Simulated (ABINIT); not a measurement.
**TlBr (Pm-3m): G0W0 with and without spin-orbit coupling**

Is the spin-orbit change of the gap of TlBr (Pm-3m) the same in DFT and in GW?

Main program and level: ABINIT 10.8.3; PBE and many-body steps on it, plane waves.

**1. The starting structure**

Symmetry: Pm-3m, No. 221, cubic system. The conventional cell has a = 3.980 Å, b = 3.980 Å, c = 3.980 Å, α = 90.00°, β = 90.00°, γ = 90.00°. Nearest to Tl lie 8 Br at 3.45 Å. Nearest to Br lie 8 Tl at 3.45 Å. Farther neighbours and most contacts between anions are not listed.

The cell and positions come from the Crystallography Open Database and are kept as given unless a step says otherwise. Spin-orbit coupling is left out unless a step names it.

**2. Empty states on the mesh, 4×4×4 mesh, 81 bands**

This step: ABINIT 10.8.3; DFT, PBE, plane waves, norm-conserving pseudopotentials.

The sums over transitions need many empty states on a uniform mesh; this step solves for them.

run.abi reads:

```
acell 3*1.0 Angstrom
rprim 
  3.980000000000 0.000000000000 0.000000000000
  0.000000000000 3.980000000000 0.000000000000
  0.000000000000 0.000000000000 3.980000000000
ntypat 2
znucl 81 35
natom 2
typat 1 2
xred 
  0.000000000000 0.000000000000 0.000000000000
  0.500000000000 0.500000000000 0.500000000000
pp_dirpath "pseudos"
pseudos "Tl.upf, Br.upf"
ecut 34
ngkpt 4 4 4
nshiftk 1
shiftk 0 0 0
kptopt 1
chksymbreak 0
iscf -2
irdden 1
istwfk *1
nband 81
nbdbuf 6
tolwfr 1e-09
nstep 60
prtvol 0
indata_prefix "in"
outdata_prefix "out"
tmpdata_prefix "tmp"
```

On the command line:

```console
OMP_NUM_THREADS=1 mpirun -n 8 abinit run.abi > log
```

Numbers of over 12 decimals in the logs are rounded to 6 here.

The program printed:

```text
.Version 10.8.3 of ABINIT. v10.8.2 released Aug 2026.

 Symmetries : space group Pm -3 m (#221); Bravais cP (primitive cubic)
[... echo of the input left out ...]
== DATASET  1 ==================================================================
-   mpi_nproc: 8, omp_nthreads: 1 (-1 if OMP is not activated)
-    --> not optimal distribution: autoparal keyword recommended in input file <--

--- !DatasetInfo
iteration_state: {dtset: 1, }
dimensions: {natom: 2, nkpt: 10, mband: 81, nsppol: 1, nspinor: 1, nspden: 1, mpw: 4068, }
cutoff_energies: {ecut:  34.0, pawecutdg:  -1.0, }
[...]
1.69017    1.72313    1.72313    1.79515    1.79515    1.79515    1.83090    1.83428
   1.83428    1.83428    1.83623    1.88484    1.88484    1.88484    2.00584    2.00808
   2.00963
 prteigrs : prtvol=0 or 1, do not print more k-points.

== END DATASET(S) ==============================================================
================================================================================

 -outvars: echo values of variables after computation  --------
            nband          81
             nkpt          10
          spgroup         221
 [... the other variables as echoed above ...]

 Calculation completed.
```

Wall time 29 s (8 MPI ranks of AMD EPYC 7R43, shared host); peak memory 0.6 GiB.

This step gave:

| Item | Value |
| --- | --- |
| gap | 1.863 eV |
| k of the valence top | 0.5, 0, 0 |
| k of the conduction bottom | 0.5, 0, 0 |
| least direct gap | 1.863 eV |
| k points computed | 10 |
| lowest point of the top converged band, above the valence top | 46.14 eV |

On this mesh the gap is 1.863 eV.

The density comes from a self-consistent run that is not shown.

**3. Screening, 4×4×4 mesh, 75 bands, screening to 119.7 eV**

The RPA dielectric matrix is built and inverted for each q.

This step: RPA screening on PBE, plane waves, norm-conserving pseudopotentials.

run.abi, as its differences from that of step 2:

```diff
@@ -20,10 +20,11 @@
 chksymbreak 0
-iscf -2
-irdden 1
 istwfk *1
-nband 81
-nbdbuf 6
-tolwfr 1e-09
-nstep 60
-prtvol 0
+occopt 1
+irdwfk 1
+optdriver 3
+nband 75
+ecuteps 4.4
+inclvkb 0
+awtr 1
+symchi 1
 indata_prefix "in"
```

The program printed:

```text
.Version 10.8.3 of ABINIT. v10.8.2 released Aug 2026.

 Symmetries : space group Pm -3 m (#221); Bravais cP (primitive cubic)
[... echo of the input left out ...]
== DATASET  1 ==================================================================
-   mpi_nproc: 8, omp_nthreads: 1 (-1 if OMP is not activated)

--- !DatasetInfo
iteration_state: {dtset: 1, }
dimensions: {natom: 2, nkpt: 10, mband: 75, nsppol: 1, nspinor: 1, nspden: 1, mpw: 4068, }
cutoff_energies: {ecut:  34.0, pawecutdg:  -1.0, }
electrons: {nelect:   3.80000000E+01, charge:   0.00000000E+00, occopt:   1.00000000E+00, tsmear:   1.00000000E-02, }

 SCREENING: Calculation of the susceptibility and dielectric matrices

 Based on a program developped by R.W. Godby, V. Olevano, G. Onida, and L. Reining.
 Incorporated in ABINIT by V. Olevano, G.-M. Rignanese, and M. Torrent.
.Using double precision arithmetic ; gwpc =  8

[... cell and pseudopotentials left out ...]
--------------------------------------------------------------------------------

 ==== K-mesh for the wavefunctions ====
 Number of points in the irreducible wedge :    10
[... list of points left out ...]
 Together with 48 symmetry operations and time-reversal symmetry
 yields    64 points in the full Brillouin Zone.

 ==== Q-mesh for the screening function ====
 Number of points in the irreducible wedge :    10
[... list of points left out ...]
 Together with 48 symmetry operations and time-reversal symmetry
 yields    64 points in the full Brillouin Zone.

 setmesh: FFT mesh size selected  =    27x   27x   27
          total number of points  =        19683

 vcoul_init : cutoff-mode = AUXILIARY_FUNCTION
 q-points for optical limit:   1
     1)      0.000010    0.000020    0.000030

- screening: taking advantage of time-reversal symmetry
- Maximum band index for partially occupied states nbvw = 19
- Remaining bands to be divided among processors   nbcw = 56
- Number of bands treated by each node ~7

 Number of electrons calculated from density =   38.0000; Expected =   38.0000
 average of density, n =  0.089318
 r_s =    1.3878
 omega_plasma =   28.8287 [eV]

 calculating chi0 at frequencies [eV] :
  1    0.000000E+00    0.000000E+00
  2    0.000000E+00    2.882866E+01

--------------------------------------------------------------------------------
  q-point number  1        q = ( 0.000000, 0.000000, 0.000000) [r.l.u.]
--------------------------------------------------------------------------------
[... chi0 elements left out ...]
 For q-point:  0.000010 0.000020 0.000030
  dielectric constant =   6.2259
  dielectric constant without local fields =   7.1750

  Average fulfillment of the sum rule on Im[epsilon] for q-point    1 :     47.36  [%]
[... wings left out ...]
  q-point number  2        q = ( 0.250000, 0.000000, 0.000000) [r.l.u.]
--------------------------------------------------------------------------------
[... chi0 elements left out ...]
  Average fulfillment of the sum rule on Im[epsilon] for q-point    2 :     62.12  [%]

 [... 8 further q-points ...]
```

The job ended after 28 s (8 MPI ranks; peak memory 1.4 GiB; 3.7 min of CPU time).

This step gave:

| Property | Result |
| --- | --- |
| ε∞ with local fields, on this mesh, along the program's q direction | 6.226 |
| the same without local fields | 7.175 |
| plasma frequency | 28.83 eV |
| plane waves in the screening matrix | 179 |

Local fields lower ε∞ by 13 %. On a Γ-centred mesh this coarse the value itself is usually too large, while a short band sum pulls it down.

**4. Scalar-relativistic**

The self-energy is evaluated for the states that the input lists, and the levels follow from it, in one-shot runs by the linearised quasiparticle equation.

This step: G0W0 on PBE, plane waves, norm-conserving pseudopotentials.

run.abi, as its differences from that of step 3:

```diff
@@ -23,8 +23,17 @@
 irdwfk 1
-optdriver 3
+optdriver 4
 nband 75
+gwcalctyp 0
+ecutsigx 34
+symsigma 1
+nkptgw 2
+kptgw 
+  0.5000000000 0.0000000000 0.0000000000
+  0.0000000000 0.0000000000 0.0000000000
+bdgw 
+  17 22
+  17 21
 ecuteps 4.4
-inclvkb 0
-awtr 1
-symchi 1
+irdscr 1
+ppmodel 1
 indata_prefix "in"
```

The program printed:

```text
.Version 10.8.3 of ABINIT. v10.8.2 released Aug 2026.

 Symmetries : space group Pm -3 m (#221); Bravais cP (primitive cubic)
[... echo of the input left out ...]
== DATASET  1 ==================================================================
-   mpi_nproc: 8, omp_nthreads: 1 (-1 if OMP is not activated)

--- !DatasetInfo
iteration_state: {dtset: 1, }
dimensions: {natom: 2, nkpt: 10, mband: 75, nsppol: 1, nspinor: 1, nspden: 1, mpw: 4068, }
cutoff_energies: {ecut:  34.0, pawecutdg:  -1.0, }
electrons: {nelect:   3.80000000E+01, charge:   0.00000000E+00, occopt:   1.00000000E+00, tsmear:   1.00000000E-02, }

 SIGMA: Calculation of the GW corrections

 Based on a program developped by R.W. Godby, V. Olevano, G. Onida, and L. Reining.
 Incorporated in ABINIT by V. Olevano, G.-M. Rignanese, and M. Torrent.
.Using double precision arithmetic ; gwpc =  8

[... cell and pseudopotentials left out ...]
--------------------------------------------------------------------------------

 ==== K-mesh for the wavefunctions ====
 Number of points in the irreducible wedge :    10
[... list of points left out ...]
 Together with 48 symmetry operations and time-reversal symmetry
 yields    64 points in the full Brillouin Zone.

 ==== Q-mesh for screening function ====
 Number of points in the irreducible wedge :    10
[... list of points left out ...]
 Together with 48 symmetry operations and time-reversal symmetry
 yields    64 points in the full Brillouin Zone.

 vcoul_init : cutoff-mode = AUXILIARY_FUNCTION
 q-points for optical limit:   1
     1)      0.000010    0.000020    0.000030
 setmesh: FFT mesh size selected  =    40x   40x   40
          total number of points  =        64000

 Number of electrons calculated from density =   38.0000; Expected =   38.0000
 average of density, n =  0.089318
 r_s =    1.3878
 omega_plasma =   28.8287 [eV]

 === KS Band Gaps ===
  >>>> For spin  1
   Minimum direct gap =   1.8625 [eV], located at k-point      :   0.5000  0.0000  0.0000
   Fundamental gap    =   1.8625 [eV], Top of valence bands at :   0.5000  0.0000  0.0000
                                       Bottom of conduction at :   0.5000  0.0000  0.0000
 SIGMA fundamental parameters:
 PLASMON POLE MODEL  1
 number of plane-waves for SigmaX                 3959
 number of plane-waves for SigmaC and W            179
 number of plane-waves for wavefunctions          3959
 number of bands                                    75
 number of independent spin polarizations            1
 number of spinorial components                      1
 number of k-points in IBZ                          10
 number of q-points in IBZ                          10
 number of symmetry operations                      48
 number of k-points in BZ                           64
 number of q-points in BZ                           64
 number of frequencies for dSigma/dE                 9
 frequency step for dSigma/dE [eV]                0.25
 number of omega for Sigma on real axis              0
 max omega for Sigma on real axis  [eV]           0.00
 zcut for avoiding poles [eV]                     0.10

 EPSILON^-1 parameters (SCR file):
 dimension of the eps^-1 matrix on file            179
 dimension of the eps^-1 matrix used               179
 number of plane-waves for wavefunctions          3959
 number of bands                                    75
 number of q-points in IBZ                          10
 number of frequencies                               2
 number of real frequencies                          1
 number of imag frequencies                          1

 matrix elements of self-energy operator (all in [eV])

 Perturbative Calculation

--- !SelfEnergy_ee
iteration_state: {dtset: 1, }
kpoint     : [   0.500,    0.000,    0.000, ]
spin       : 1
KS_gap     :    1.862
QP_gap     :    3.356
Delta_QP_KS:    1.493
data: !SigmaeeData |
     Band     E0 <VxcDFT>   SigX SigC(E0)      Z dSigC/dE  Sig(E)    E-E0       E
       17   3.024 -14.779 -19.802   3.083   0.795  -0.258 -16.322  -1.543   1.480
       18   3.024 -14.779 -19.802   3.083   0.795  -0.258 -16.322  -1.543   1.480
       19   3.826 -14.940 -18.381   1.962   0.808  -0.237 -16.136  -1.196   2.630
       20   5.688  -9.447  -6.169  -2.921   0.832  -0.201  -9.150   0.298   5.986
       21   9.598 -10.016  -5.523  -3.539   0.826  -0.211  -9.228   0.788  10.385
       22   9.598 -10.016  -5.523  -3.539   0.826  -0.211  -9.228   0.788  10.385

--- !SelfEnergy_ee
iteration_state: {dtset: 1, }
kpoint     : [   0.000,    0.000,    0.000, ]
spin       : 1
KS_gap     :    8.321
QP_gap     :   10.256
Delta_QP_KS:    1.935
data: !SigmaeeData |
     Band     E0 <VxcDFT>   SigX SigC(E0)      Z dSigC/dE  Sig(E)    E-E0       E
       17   2.525 -13.885 -18.874   3.075   0.794  -0.260 -15.403  -1.518   1.007
       18   2.525 -13.885 -18.874   3.075   0.794  -0.260 -15.403  -1.518   1.007
       19   2.525 -13.885 -18.874   3.075   0.794  -0.260 -15.403  -1.518   1.007
       20  10.846  -8.544  -4.214  -3.827   0.829  -0.207  -8.127   0.417  11.263
       21  10.846  -8.544  -4.214  -3.827   0.829  -0.207  -8.127   0.417  11.263

== END DATASET(S) ==============================================================
================================================================================

 -outvars: echo values of variables after computation  --------
           etotal      0.0000000000E+00
            nband          75
             nkpt          10
          spgroup         221
 [... the other variables as echoed above ...]

 Calculation completed.
```

Elapsed: 12 s, on 8 MPI ranks; peak memory 1.2 GiB.

Numbers from this step:

| Property | Result |
| --- | --- |
| G0W0 gap on the points computed | 3.356 eV |
| starting gap on the mesh | 1.863 eV |
| k of the valence top | 0.5, 0, 0 |
| k of the conduction bottom | 0.5, 0, 0 |
| Z at the valence top | 0.808 |
| Z at the conduction bottom | 0.832 |
| least direct G0W0 gap on the computed points | 3.356 eV |

The gap on the mesh goes from 1.86 eV to 3.36 eV, a correction of +1.49 eV.

**5. Empty states on the mesh, 4×4×4 mesh, 164 bands**

This step: DFT, PBE with spin-orbit coupling, plane waves, norm-conserving pseudopotentials.

run.abi, as its differences from that of step 4:

```diff
@@ -15,2 +15,3 @@
 ecut 34
+nspinor 2
 ngkpt 4 4 4
@@ -20,20 +21,10 @@
 chksymbreak 0
+iscf -2
+irdden 1
 istwfk *1
-occopt 1
-irdwfk 1
-optdriver 4
-nband 75
-gwcalctyp 0
-ecutsigx 34
-symsigma 1
-nkptgw 2
-kptgw 
-  0.5000000000 0.0000000000 0.0000000000
-  0.0000000000 0.0000000000 0.0000000000
-bdgw 
-  17 22
-  17 21
-ecuteps 4.4
-irdscr 1
-ppmodel 1
+nband 164
+nbdbuf 14
+tolwfr 1e-09
+nstep 60
+prtvol 0
 indata_prefix "in"
```

The program printed:

```text
.Version 10.8.3 of ABINIT. v10.8.2 released Aug 2026.

 Symmetries : space group Pm -3 m (#221); Bravais cP (primitive cubic)
[... echo of the input left out ...]
== DATASET  1 ==================================================================
-   mpi_nproc: 8, omp_nthreads: 1 (-1 if OMP is not activated)
-    --> not optimal distribution: autoparal keyword recommended in input file <--

--- !DatasetInfo
iteration_state: {dtset: 1, }
dimensions: {natom: 2, nkpt: 10, mband: 164, nsppol: 1, nspinor: 2, nspden: 1, mpw: 4068, }
cutoff_energies: {ecut:  34.0, pawecutdg:  -1.0, }
[...]
1.80997    1.80997    1.83137    1.83137    1.83674    1.83674    1.84327    1.84327
   1.87740    1.87740    1.87740    1.87740    2.00456    2.00515    2.00595    2.00634
   2.00858    2.00965    2.01002    2.01003
 prteigrs : prtvol=0 or 1, do not print more k-points.

== END DATASET(S) ==============================================================
================================================================================

 -outvars: echo values of variables after computation  --------
            nband         164
             nkpt          10
          spgroup         221
 [... the other variables as echoed above ...]

 Calculation completed.
```

The job ended after 2.7 min (8 MPI ranks; peak memory 0.85 GiB; 22 min of CPU time).

Numbers from this step:

- gap: 1.240 eV
- k of the valence top: 0.5, 0, 0
- k of the conduction bottom: 0.5, 0.5, 0.5
- least direct gap: 1.642 eV
- k points computed: 10
- lowest point of the top converged band, above the valence top: 46.11 eV

On this mesh the gap is 1.240 eV.

The density comes from a self-consistent run that is not shown, made with spin-orbit coupling and fully relativistic files.

**6. Screening, 4×4×4 mesh, 150 bands, screening to 119.7 eV**

This step: RPA screening on PBE with spin-orbit coupling, plane waves, norm-conserving pseudopotentials.

run.abi, as its differences from that of step 5:

```diff
@@ -21,10 +21,11 @@
 chksymbreak 0
-iscf -2
-irdden 1
 istwfk *1
-nband 164
-nbdbuf 14
-tolwfr 1e-09
-nstep 60
-prtvol 0
+occopt 1
+irdwfk 1
+optdriver 3
+nband 150
+ecuteps 4.4
+inclvkb 0
+awtr 1
+symchi 1
 indata_prefix "in"
```

The program printed:

```text
.Version 10.8.3 of ABINIT. v10.8.2 released Aug 2026.

 Symmetries : space group Pm -3 m (#221); Bravais cP (primitive cubic)
[... echo of the input left out ...]
== DATASET  1 ==================================================================
-   mpi_nproc: 8, omp_nthreads: 1 (-1 if OMP is not activated)

--- !DatasetInfo
iteration_state: {dtset: 1, }
dimensions: {natom: 2, nkpt: 10, mband: 150, nsppol: 1, nspinor: 2, nspden: 1, mpw: 4068, }
cutoff_energies: {ecut:  34.0, pawecutdg:  -1.0, }
electrons: {nelect:   3.80000000E+01, charge:   0.00000000E+00, occopt:   1.00000000E+00, tsmear:   1.00000000E-02, }

 SCREENING: Calculation of the susceptibility and dielectric matrices

 Based on a program developped by R.W. Godby, V. Olevano, G. Onida, and L. Reining.
 Incorporated in ABINIT by V. Olevano, G.-M. Rignanese, and M. Torrent.
.Using double precision arithmetic ; gwpc =  8

[... cell and pseudopotentials left out ...]
--------------------------------------------------------------------------------

 ==== K-mesh for the wavefunctions ====
 Number of points in the irreducible wedge :    10
[... list of points left out ...]
 Together with 48 symmetry operations and time-reversal symmetry
 yields    64 points in the full Brillouin Zone.

 ==== Q-mesh for the screening function ====
 Number of points in the irreducible wedge :    10
[... list of points left out ...]
 Together with 48 symmetry operations and time-reversal symmetry
 yields    64 points in the full Brillouin Zone.

 setmesh: FFT mesh size selected  =    27x   27x   27
          total number of points  =        19683

 vcoul_init : cutoff-mode = AUXILIARY_FUNCTION
 q-points for optical limit:   1
     1)      0.000010    0.000020    0.000030

- screening: taking advantage of time-reversal symmetry
- Maximum band index for partially occupied states nbvw = 38
- Remaining bands to be divided among processors   nbcw = 112
- Number of bands treated by each node ~14

 Number of electrons calculated from density =   38.0000; Expected =   38.0000
 average of density, n =  0.089318
 r_s =    1.3878
 omega_plasma =   28.8287 [eV]

 calculating chi0 at frequencies [eV] :
  1    0.000000E+00    0.000000E+00
  2    0.000000E+00    2.882866E+01

--------------------------------------------------------------------------------
  q-point number  1        q = ( 0.000000, 0.000000, 0.000000) [r.l.u.]
--------------------------------------------------------------------------------
[... chi0 elements left out ...]
 For q-point:  0.000010 0.000020 0.000030
  dielectric constant =   6.9807
  dielectric constant without local fields =   8.0284

  Average fulfillment of the sum rule on Im[epsilon] for q-point    1 :     48.32  [%]
[... wings left out ...]
  q-point number  2        q = ( 0.250000, 0.000000, 0.000000) [r.l.u.]
--------------------------------------------------------------------------------
[... chi0 elements left out ...]
  Average fulfillment of the sum rule on Im[epsilon] for q-point    2 :     65.68  [%]

 [... 8 further q-points ...]
```

Wall time 2.6 min (8 MPI ranks); peak memory 3.7 GiB; 21 min of CPU time.

Numbers from this step:

```
ε∞ with local fields, on this mesh, along the program's q direction : 6.981
the same without local fields                                       : 8.028
plasma frequency                                                    : 28.83 eV
plane waves in the screening matrix                                 : 179
```

[end of part 1 of 2]

[Paths, hosts, dates, memory and timing lines, banners, echoed tables and standing remarks are left out of the program output.]

[Logs are printed without paths, hosts, clocks, repeated set-up lines and the standing remarks that a program may print on its own settings, such as how far it seeks lower states.]

[Runs of the session that timed out or met a known fault of the program may be left out.]

[Hosts, paths, dates, database ids (printed as entryN), source tags and the programs' standing remarks are cut or masked in the printed files.]

[G0W0 gaps are taken among the corrected bands and points alone; a level outside them can change the order at an edge.]

[Where the unnamed code stands beside ABINIT at settings called matched, ABINIT's density can come from a denser mesh and the files from another edition; pairs whose starting gaps differed by over 0.03 eV were left out, so agreement reads better than it is.]
